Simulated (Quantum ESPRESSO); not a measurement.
# AgBr under biaxial strain, [001] free

How do the gap, the valleys and the masses of AgBr change in a film strained to its substrate, grown along [001]? The cell was relaxed beforehand at this level; its volume lies 8.7 % under that of the starting entry.

Main program and level: Quantum ESPRESSO 7.5; DFT LDA, scalar-relativistic, plane waves, GBRV ultrasoft pseudopotentials.

The database entry behind the starting cell differs from later determinations by our own check (about 0.6 % short of the room-temperature cell), so it need not match the best structure at ambient conditions.

### Step 1. The structure

It takes space group Fm-3m (No. 225, cubic). The conventional cell has a = 5.568 Å, b = 5.568 Å, c = 5.568 Å, α = 90.00°, β = 90.00°, γ = 90.00°. Ag has 6 Br at 2.78 Å nearest. Nearest to Br lie 6 Ag at 2.78 Å. Farther neighbours and most contacts between anions are not listed.

### Step 2. Ground state

The ground state of the cell from which the strained cells are made.

The input, scf.in:

```
&control
   calculation = 'scf'
   prefix = 'x'
   outdir = './tmp'
   pseudo_dir = './pseudo'
   tprnfor = .true.
   tstress = .true.
/
&system
   ibrav = 0
   nat = 2
   ntyp = 2
   ecutwfc = 40.0
   ecutrho = 240.0
   occupations = 'fixed'
   nbnd = 15
/
&electrons
   conv_thr = 1.0d-12
   mixing_beta = 0.7
   electron_maxstep = 100
/
ATOMIC_SPECIES
 Ag    107.8682  Ag.upf
 Br     79.9040  Br.upf
CELL_PARAMETERS angstrom
     0.000000000    2.783978995    2.783978995
     2.783978995    0.000000000    2.783978995
     2.783978995    2.783978995    0.000000000
ATOMIC_POSITIONS crystal
 Ag     0.000000000   0.000000000   0.000000000
 Br     0.500000000   0.500000000   0.500000000
K_POINTS automatic
 8 8 8 0 0 0
```

The run is started by

```console
OMP_NUM_THREADS=1 mpirun -n 4 pw.x -nk 4 -in scf.in > scf.out
```

The log of the run:

```text
Program PWSCF v.7.5

     This program is part of the open-source Quantum ESPRESSO suite
     for quantum simulation of materials; please cite
         "P. Giannozzi et al., J. Phys.:Condens. Matter 21 395502 (2009);
         "P. Giannozzi et al., J. Phys.:Condens. Matter 29 465901 (2017);
         "P. Giannozzi et al., J. Chem. Phys. 152 154105 (2020);
     in publications or presentations arising from this work. More details at

     Message from routine setup:
[...]
Total force =     0.000000     Total SCF correction =     0.000000

     Computing stress (Cartesian axis) and pressure

          total   stress  (Ry/bohr**3)                   (kbar)     P=       -0.36
  -0.00000243   0.00000000   0.00000000           -0.36        0.00        0.00
   0.00000000  -0.00000243   0.00000000            0.00       -0.36        0.00
   0.00000000   0.00000000  -0.00000243            0.00        0.00       -0.36

     Writing all to output data dir ./tmp/x.save/ :
     XML data file, charge density, pseudopotentials, collected wavefunctions

   JOB DONE.
[key lines of the parts left out:]
!    total energy              =    -342.30052988 Ry
convergence has been achieved in  11 iterations
```

Wall time 3.8 s (4 MPI ranks of Intel Xeon Platinum 8559C (Emerald Rapids), shared host); peak memory 0.08 GiB; 15 s of CPU time.

This step gave:

- free energy: -4657.2360 eV
- energy per atom: -2328.6180 eV
- volume per atom: 21.58 Å³
- pressure: -0.036 GPa
- gap on the ground-state mesh: 0.375 eV

At this level the gap is 0.38 eV on the k-mesh of the self-consistent run, which can miss the band edges.

### Step 3. Cell, strain +0 %

The unstrained member of the series.

Edit scf.in of step 2 so:

```diff
@@ -14,7 +14,8 @@
    ecutrho = 240.0
-   occupations = 'fixed'
-   nbnd = 15
+   occupations = 'smearing'
+   smearing = 'gaussian'
+   degauss = 0.001
 /
 &electrons
-   conv_thr = 1.0d-12
+   conv_thr = 1.0d-10
    mixing_beta = 0.7
@@ -26,4 +27,4 @@
 CELL_PARAMETERS angstrom
-     0.000000000    2.783978995    2.783978995
-     2.783978995    0.000000000    2.783978995
+     0.000000000    2.783978995    2.783422199
+     2.783978995    0.000000000    2.783422199
      2.783978995    2.783978995    0.000000000
```

The log of the run:

```text
[banner, memory and clock lines left out]
Program PWSCF v.7.5

     Message from routine setup:
     using ibrav=0 with symmetry is DISCOURAGED, use correct ibrav instead

     G-vector sticks info

     bravais-lattice index     =            0
     lattice parameter (alat)  =       7.4394  a.u.
     unit-cell volume          =     291.1639 (a.u.)^3
     number of atoms/cell      =            2
     number of atomic types    =            2
[...]
Total force =     0.000000     Total SCF correction =     0.000000

     Computing stress (Cartesian axis) and pressure

          total   stress  (Ry/bohr**3)                   (kbar)     P=       -0.16
  -0.00000137   0.00000000  -0.00000000           -0.20        0.00       -0.00
   0.00000000  -0.00000137  -0.00000000            0.00       -0.20       -0.00
  -0.00000000  -0.00000000  -0.00000061           -0.00       -0.00       -0.09

     XML data file, charge density, pseudopotentials, collected wavefunctions
[key lines of the parts left out:]
!    total energy              =    -342.30051993 Ry
the Fermi energy is     9.7803 ev
convergence has been achieved in  10 iterations
```

Run time: 5.2 s. Hardware: 4 MPI ranks; peak memory 0.08 GiB.

The pressure is -0.02 GPa.

The run ends at a pressure of -0.02 GPa.

### Step 4. Band edges, strain +0 %

Central differences along 13 directions give the curvature at each extremum. Two step lengths are used, which the caption names.

The input, bands.in:

```
&control
  verbosity = 'high'
   calculation = 'bands'
   prefix = 'x'
   outdir = './tmp'
   pseudo_dir = './pseudo'
/
&system
  nbnd = 21
   ibrav = 0
   nat = 2
   ntyp = 2
   ecutwfc = 40.0
   ecutrho = 240.0
   occupations = 'smearing'
   smearing = 'gaussian'
   degauss = 0.001
/
&electrons
  diago_full_acc = .true.
  diago_thr_init = 1.0d-9
   conv_thr = 1.0d-10
   mixing_beta = 0.7
   electron_maxstep = 100
/
ATOMIC_SPECIES
 Ag    107.8682  Ag.upf
 Br     79.9040  Br.upf
CELL_PARAMETERS angstrom
     0.000000000    2.783978995    2.783422199
     2.783978995    0.000000000    2.783422199
     2.783978995    2.783978995    0.000000000
ATOMIC_POSITIONS crystal
 Ag     0.000000000   0.000000000   0.000000000
 Br     0.500000000   0.500000000   0.500000000
K_POINTS crystal
 212
   0.000000000  0.000000000  0.000000000 1
   0.000000000  0.003544672  0.003544672 1
   0.003544672  0.000000000  0.003544672 1
   0.003543963  0.003543963  0.000000000 1
   0.002506462  0.002506462  0.005012923 1
  -0.002506462  0.002506462  0.000000000 1
   0.002505960  0.005012422  0.002506462 1
  -0.002505960  0.000000501  0.002506462 1
      [... 204 more points cut here ...]
```

The run is started by

```console
OMP_NUM_THREADS=1 mpirun -n 4 pw.x -nk 4 -in bands.in > bands.out
```

The log of the run:

```text
[banner, memory and clock lines left out]
Program PWSCF v.7.5

     Atomic positions and unit cell read from directory:
     ./tmp/x.save/

     Message from routine setup:
     using ibrav=0 with symmetry is DISCOURAGED, use correct ibrav instead

     G-vector sticks info

     bravais-lattice index     =            0
     lattice parameter (alat)  =       7.4394  a.u.
     unit-cell volume          =     291.1639 (a.u.)^3
     number of atoms/cell      =            2
     number of atomic types    =            2
     number of electrons       =        26.00
[...]
19.3432  20.2613  21.4447  21.4552  21.4605

          k = 0.0000 0.0050 0.0000 (  1243 PWs)   bands (ev):

[...]
19.3432  20.2613  21.4447  21.4552  21.4605

          k = 0.0000 0.0000 0.0050 (  1243 PWs)   bands (ev):

[...]
19.3426  20.2613  21.4499  21.4552  21.4552

     [... levels at further points cut ...]
          k =-0.3246-0.3825 0.3246 (  1235 PWs)   bands (ev):

   -80.8461 -44.4373 -44.4355 -44.4355  -5.6741   3.3573   4.6518   4.6615
     6.6040   6.6122   7.0002   9.4325   9.4601  12.8333  15.6025  15.9773
    16.7151  21.7282  22.8196  22.8451  24.2520

     XML data file, pseudopotentials, collected wavefunctions
```

Elapsed: 7.3 s, on 4 MPI ranks; peak memory 0.09 GiB; 29 s of CPU time.

Principal masses from central differences at 0.008 and 0.03 1/Å; none where several bands meet, where no mass tensor could be fitted or where the gap at the point is too small for a parabola; 0.04 and 0.08 1/Å away from Γ, extrapolated to zero step, since the plane-wave count jumps with k. Band extrema:

| band | point | k1 | k2 | k3 | valleys in the zone | degeneracy | E - E_VBM (eV) | direct gap there (eV) | m1 (m_e) | m2 (m_e) | m3 (m_e) | DOS mass of one valley (m_e) | conductivity mass (m_e) | non-parabolicity (1/eV) |
| --- | --- | --- | --- | --- | --- | --- | --- | --- | --- | --- | --- | --- | --- | --- |
| conduction | Γ | 0 | 0 | 0 | 1 | 1 | 0.3744 | 2.653 | 0.174 | 0.174 | 0.174 | 0.174 | 0.174 | - |
| conduction | (0.5,0.5,0) | 0.5 | 0.5 | 0 | 1 | 1 | 1.126 | 3.726 | 0.286 | 0.286 | 0.456 | 0.334 | 0.327 | - |
| conduction | (0,0.5,0.5) | 0 | 0.5 | 0.5 | 2 | 1 | 1.126 | 3.726 | 0.286 | 0.286 | 0.456 | 0.334 | 0.326 | - |
| valence | (0,0,-0.5) | 0 | 0 | -0.5 | 4 | 2 | 0 | 3.224 | - | - | - | - | - | - |

The gap is 0.374 eV.

### Step 5. Cell, strain -0.5 %

The strain in the plane is imposed. The free axis is adjusted in a few runs until its stress vanishes, with the ions relaxed where symmetry leaves them free; the last run is shown.

The cell differs from the one that the last finished run ended in (c 3.937 → 3.917 Å, γ 60.0 → 59.7°; other edges change by under 0.2 %).

Edit scf.in of step 3 so:

```diff
@@ -27,5 +27,5 @@
 CELL_PARAMETERS angstrom
-     0.000000000    2.783978995    2.783422199
-     2.783978995    0.000000000    2.783422199
-     2.783978995    2.783978995    0.000000000
+     0.000000000    2.770059100    2.796131512
+     2.770059100    0.000000000    2.796131512
+     2.770059100    2.770059100    0.000000000
 ATOMIC_POSITIONS crystal
```

The run is started by

```console
OMP_NUM_THREADS=1 mpirun -n 4 pw.x -nk 4 -in scf.in > scf.out
```

The log of the run:

```text
[banner, memory and clock lines left out]
Program PWSCF v.7.5

     Message from routine setup:
     using ibrav=0 with symmetry is DISCOURAGED, use correct ibrav instead

     G-vector sticks info

     bravais-lattice index     =            0
     lattice parameter (alat)  =       7.4378  a.u.
     unit-cell volume          =     289.5758 (a.u.)^3
     number of atoms/cell      =            2
     number of atomic types    =            2
[...]
Total force =     0.000000     Total SCF correction =     0.000000

     Computing stress (Cartesian axis) and pressure

          total   stress  (Ry/bohr**3)                   (kbar)     P=        3.63
   0.00003704   0.00000000   0.00000000            5.45        0.00        0.00
   0.00000000   0.00003704   0.00000000            0.00        5.45        0.00
   0.00000000   0.00000000  -0.00000003            0.00        0.00       -0.00

     XML data file, charge density, pseudopotentials, collected wavefunctions
[key lines of the parts left out:]
!    total energy              =    -342.30038505 Ry
the Fermi energy is     9.7391 ev
convergence has been achieved in  10 iterations
```

Elapsed: 5.2 s, on 4 MPI ranks; peak memory 0.13 GiB; 20 s of CPU time.

With a free strain of +0.44 %, built into this cell, the stress on the free axis is gone.

### Step 6. Band edges, strain -0.5 %

The input, bands.in:

```
&control
  verbosity = 'high'
   calculation = 'bands'
   prefix = 'x'
   outdir = './tmp'
   pseudo_dir = './pseudo'
/
&system
  nbnd = 21
   ibrav = 0
   nat = 2
   ntyp = 2
   ecutwfc = 40.0
   ecutrho = 240.0
   occupations = 'smearing'
   smearing = 'gaussian'
   degauss = 0.001
/
&electrons
  diago_full_acc = .true.
  diago_thr_init = 1.0d-9
   conv_thr = 1.0d-10
   mixing_beta = 0.7
   electron_maxstep = 100
/
ATOMIC_SPECIES
 Ag    107.8682  Ag.upf
 Br     79.9040  Br.upf
CELL_PARAMETERS angstrom
     0.000000000    2.770059100    2.796131512
     2.770059100    0.000000000    2.796131512
     2.770059100    2.770059100    0.000000000
ATOMIC_POSITIONS crystal
 Ag     0.000000000   0.000000000   0.000000000
 Br     0.500000000   0.500000000   0.500000000
K_POINTS crystal
 106
   0.000000000  0.000000000  0.000000000 1
   0.000000000  0.003526949  0.003526949 1
   0.003526949  0.000000000  0.003526949 1
   0.003560145  0.003560145  0.000000000 1
   0.002493929  0.002493929  0.004987859 1
  -0.002493929  0.002493929  0.000000000 1
   0.002517403  0.005011332  0.002493929 1
  -0.002517403 -0.000023473  0.002493929 1
      [... 98 more points cut here ...]
```

The run is started by

```console
OMP_NUM_THREADS=1 mpirun -n 4 pw.x -nk 4 -in bands.in > bands.out
```

The log of the run:

```text
[banner, memory and clock lines left out]
Program PWSCF v.7.5

     Atomic positions and unit cell read from directory:
     ./tmp/x.save/

     Message from routine setup:
     using ibrav=0 with symmetry is DISCOURAGED, use correct ibrav instead

     G-vector sticks info

     bravais-lattice index     =            0
     lattice parameter (alat)  =       7.4378  a.u.
     unit-cell volume          =     289.5758 (a.u.)^3
     number of atoms/cell      =            2
     number of atomic types    =            2
     number of electrons       =        26.00
[...]
19.4528  20.3505  21.4205  21.6562  21.6669

          k = 0.0000 0.0050 0.0000 (  1243 PWs)   bands (ev):

[...]
19.4528  20.3505  21.4205  21.6562  21.6669

          k =-0.0000-0.0000 0.0050 (  1243 PWs)   bands (ev):

[...]
19.4530  20.3503  21.4100  21.6669  21.6669

     [... levels at further points cut ...]
          k = 0.3842-0.3842 0.3230 (  1220 PWs)   bands (ev):

   -80.7671 -44.3591 -44.3576 -44.3554  -5.6033   3.4081   4.7070   4.7288
     6.6837   6.6892   7.0824   9.5018   9.5950  12.9191  15.6733  16.1176
    16.8271  21.8558  22.8875  22.9794  24.3756

     XML data file, pseudopotentials, collected wavefunctions
```

Wall time 4.4 s (4 MPI ranks); peak memory 0.13 GiB.

Principal masses from central differences at 0.008 and 0.03 1/Å; none where several bands meet, where no mass tensor could be fitted or where the gap at the point is too small for a parabola; 0.04 and 0.08 1/Å away from Γ, extrapolated to zero step, since the plane-wave count jumps with k. Band extrema:

| band | point | k1 | k2 | k3 | valleys in the zone | degeneracy | E - E_VBM (eV) | direct gap there (eV) | m1 (m_e) | m2 (m_e) | m3 (m_e) | DOS mass of one valley (m_e) | conductivity mass (m_e) | non-parabolicity (1/eV) |
| --- | --- | --- | --- | --- | --- | --- | --- | --- | --- | --- | --- | --- | --- | --- |
| conduction | Γ | 0 | 0 | 0 | 1 | 1 | 0.3444 | 2.653 | 0.173 | 0.173 | 0.177 | 0.174 | 0.174 | - |
| valence | (0,0.5,0) | 0 | 0.5 | 0 | 4 | 1 | 0 | 3.174 | 0.232 | 0.413 | 6.42 | 0.85 | 0.435 | - |

The gap is 0.344 eV, -30 meV against the first member of the series.

### Step 7. Cell, strain +0.5 %

The cell differs from the one that the last finished run ended in (c 3.917 → 3.957 Å, α 60.2 → 59.8°, β 60.2 → 59.8°, γ 59.7 → 60.3°; other edges change by under 0.2 %).

Edit scf.in of step 5 so:

```diff
@@ -27,5 +27,5 @@
 CELL_PARAMETERS angstrom
-     0.000000000    2.770059100    2.796131512
-     2.770059100    0.000000000    2.796131512
-     2.770059100    2.770059100    0.000000000
+     0.000000000    2.797898890    2.770421915
+     2.797898890    0.000000000    2.770421915
+     2.797898890    2.797898890    0.000000000
 ATOMIC_POSITIONS crystal
```

The run is started by

```console
OMP_NUM_THREADS=1 mpirun -n 4 pw.x -nk 4 -in scf.in > scf.out
```

The log of the run:

```text
[banner, memory and clock lines left out]
Program PWSCF v.7.5

     Message from routine setup:
     using ibrav=0 with symmetry is DISCOURAGED, use correct ibrav instead

     G-vector sticks info

     bravais-lattice index     =            0
     lattice parameter (alat)  =       7.4407  a.u.
     unit-cell volume          =     292.7093 (a.u.)^3
     number of atoms/cell      =            2
     number of atomic types    =            2
[...]
Total force =     0.000000     Total SCF correction =     0.000000

     Computing stress (Cartesian axis) and pressure

          total   stress  (Ry/bohr**3)                   (kbar)     P=       -3.53
  -0.00003606  -0.00000000  -0.00000000           -5.30       -0.00       -0.00
  -0.00000000  -0.00003606   0.00000000           -0.00       -5.30        0.00
  -0.00000000  -0.00000000   0.00000018           -0.00       -0.00        0.03

     XML data file, charge density, pseudopotentials, collected wavefunctions
[key lines of the parts left out:]
!    total energy              =    -342.30053789 Ry
the Fermi energy is     9.6220 ev
convergence has been achieved in  10 iterations
```

Elapsed: 5.3 s, on 4 MPI ranks; peak memory 0.14 GiB; 20 s of CPU time.

With a free strain of -0.49 %, built into this cell, the stress on the free axis is gone.

### Step 8. Band edges, strain +0.5 %

The input, bands.in:

```
&control
  verbosity = 'high'
   calculation = 'bands'
   prefix = 'x'
   outdir = './tmp'
   pseudo_dir = './pseudo'
/
&system
  nbnd = 21
   ibrav = 0
   nat = 2
   ntyp = 2
   ecutwfc = 40.0
   ecutrho = 240.0
   occupations = 'smearing'
   smearing = 'gaussian'
   degauss = 0.001
/
&electrons
  diago_full_acc = .true.
  diago_thr_init = 1.0d-9
   conv_thr = 1.0d-10
   mixing_beta = 0.7
   electron_maxstep = 100
/
ATOMIC_SPECIES
 Ag    107.8682  Ag.upf
 Br     79.9040  Br.upf
CELL_PARAMETERS angstrom
     0.000000000    2.797898890    2.770421915
     2.797898890    0.000000000    2.770421915
     2.797898890    2.797898890    0.000000000
ATOMIC_POSITIONS crystal
 Ag     0.000000000   0.000000000   0.000000000
 Br     0.500000000   0.500000000   0.500000000
K_POINTS crystal
 106
   0.000000000  0.000000000  0.000000000 1
   0.000000000  0.003562396  0.003562396 1
   0.003562396  0.000000000  0.003562396 1
   0.003527411  0.003527411  0.000000000 1
   0.002518994  0.002518994  0.005037988 1
  -0.002518994  0.002518994  0.000000000 1
   0.002494256  0.005013250  0.002518994 1
  -0.002494256  0.000024738  0.002518994 1
      [... 98 more points cut here ...]
```

The run is started by

```console
OMP_NUM_THREADS=1 mpirun -n 4 pw.x -nk 4 -in bands.in > bands.out
```

The log of the run:

```text
[banner, memory and clock lines left out]
Program PWSCF v.7.5

     Atomic positions and unit cell read from directory:
     ./tmp/x.save/

     Message from routine setup:
     using ibrav=0 with symmetry is DISCOURAGED, use correct ibrav instead

     G-vector sticks info

     bravais-lattice index     =            0
     lattice parameter (alat)  =       7.4407  a.u.
     unit-cell volume          =     292.7093 (a.u.)^3
     number of atoms/cell      =            2
     number of atomic types    =            2
     number of electrons       =        26.00
[...]
19.2632  20.1768  21.2392  21.2495  21.5101

          k = 0.0000 0.0050-0.0000 (  1243 PWs)   bands (ev):

[...]
19.2632  20.1768  21.2392  21.2495  21.5101

          k =-0.0000-0.0000 0.0050 (  1243 PWs)   bands (ev):

[...]
19.2608  20.1769  21.2496  21.2496  21.4994

     [... levels at further points cut ...]
          k = 0.3808-0.3808 0.3264 (  1234 PWs)   bands (ev):

   -80.9231 -44.5149 -44.5119 -44.5112  -5.7427   3.3057   4.5754   4.6180
     6.5264   6.5376   6.9214   9.3279   9.3686  12.7500  15.5369  15.8376
    16.6158  21.6024  22.7113  22.7597  24.1385

     XML data file, pseudopotentials, collected wavefunctions
```

Elapsed: 4.5 s, on 4 MPI ranks; peak memory 0.14 GiB.

Principal masses from central differences at 0.008 and 0.03 1/Å; none where several bands meet, where no mass tensor could be fitted or where the gap at the point is too small for a parabola; 0.04 and 0.08 1/Å away from Γ, extrapolated to zero step, since the plane-wave count jumps with k. Band extrema:

| band | point | k1 | k2 | k3 | valleys in the zone | degeneracy | E - E_VBM (eV) | direct gap there (eV) | m1 (m_e) | m2 (m_e) | m3 (m_e) | DOS mass of one valley (m_e) | conductivity mass (m_e) | non-parabolicity (1/eV) |
| --- | --- | --- | --- | --- | --- | --- | --- | --- | --- | --- | --- | --- | --- | --- |
| conduction | Γ | 0 | 0 | 0 | 1 | 1 | 0.3403 | 2.619 | 0.171 | 0.175 | 0.175 | 0.174 | 0.174 | - |
| valence | (0,0.5,0) | 0 | 0.5 | 0 | 4 | 1 | 0 | 3.207 | 0.213 | 0.784 | 1.2 | 0.585 | 0.44 | - |

The gap is 0.340 eV, -34 meV against the first member of the series.

[end of part 1 of 3]

[Launcher and loader lines and one remark on files are left out of these logs.]

[Logs are printed without paths, hosts, clocks, repeated set-up lines and the standing remarks that a program may print on its own settings, such as how far it seeks lower states.]

[Hosts, paths, dates, database ids (printed as entryN), source tags and the programs' standing remarks are cut or masked in the printed files.]
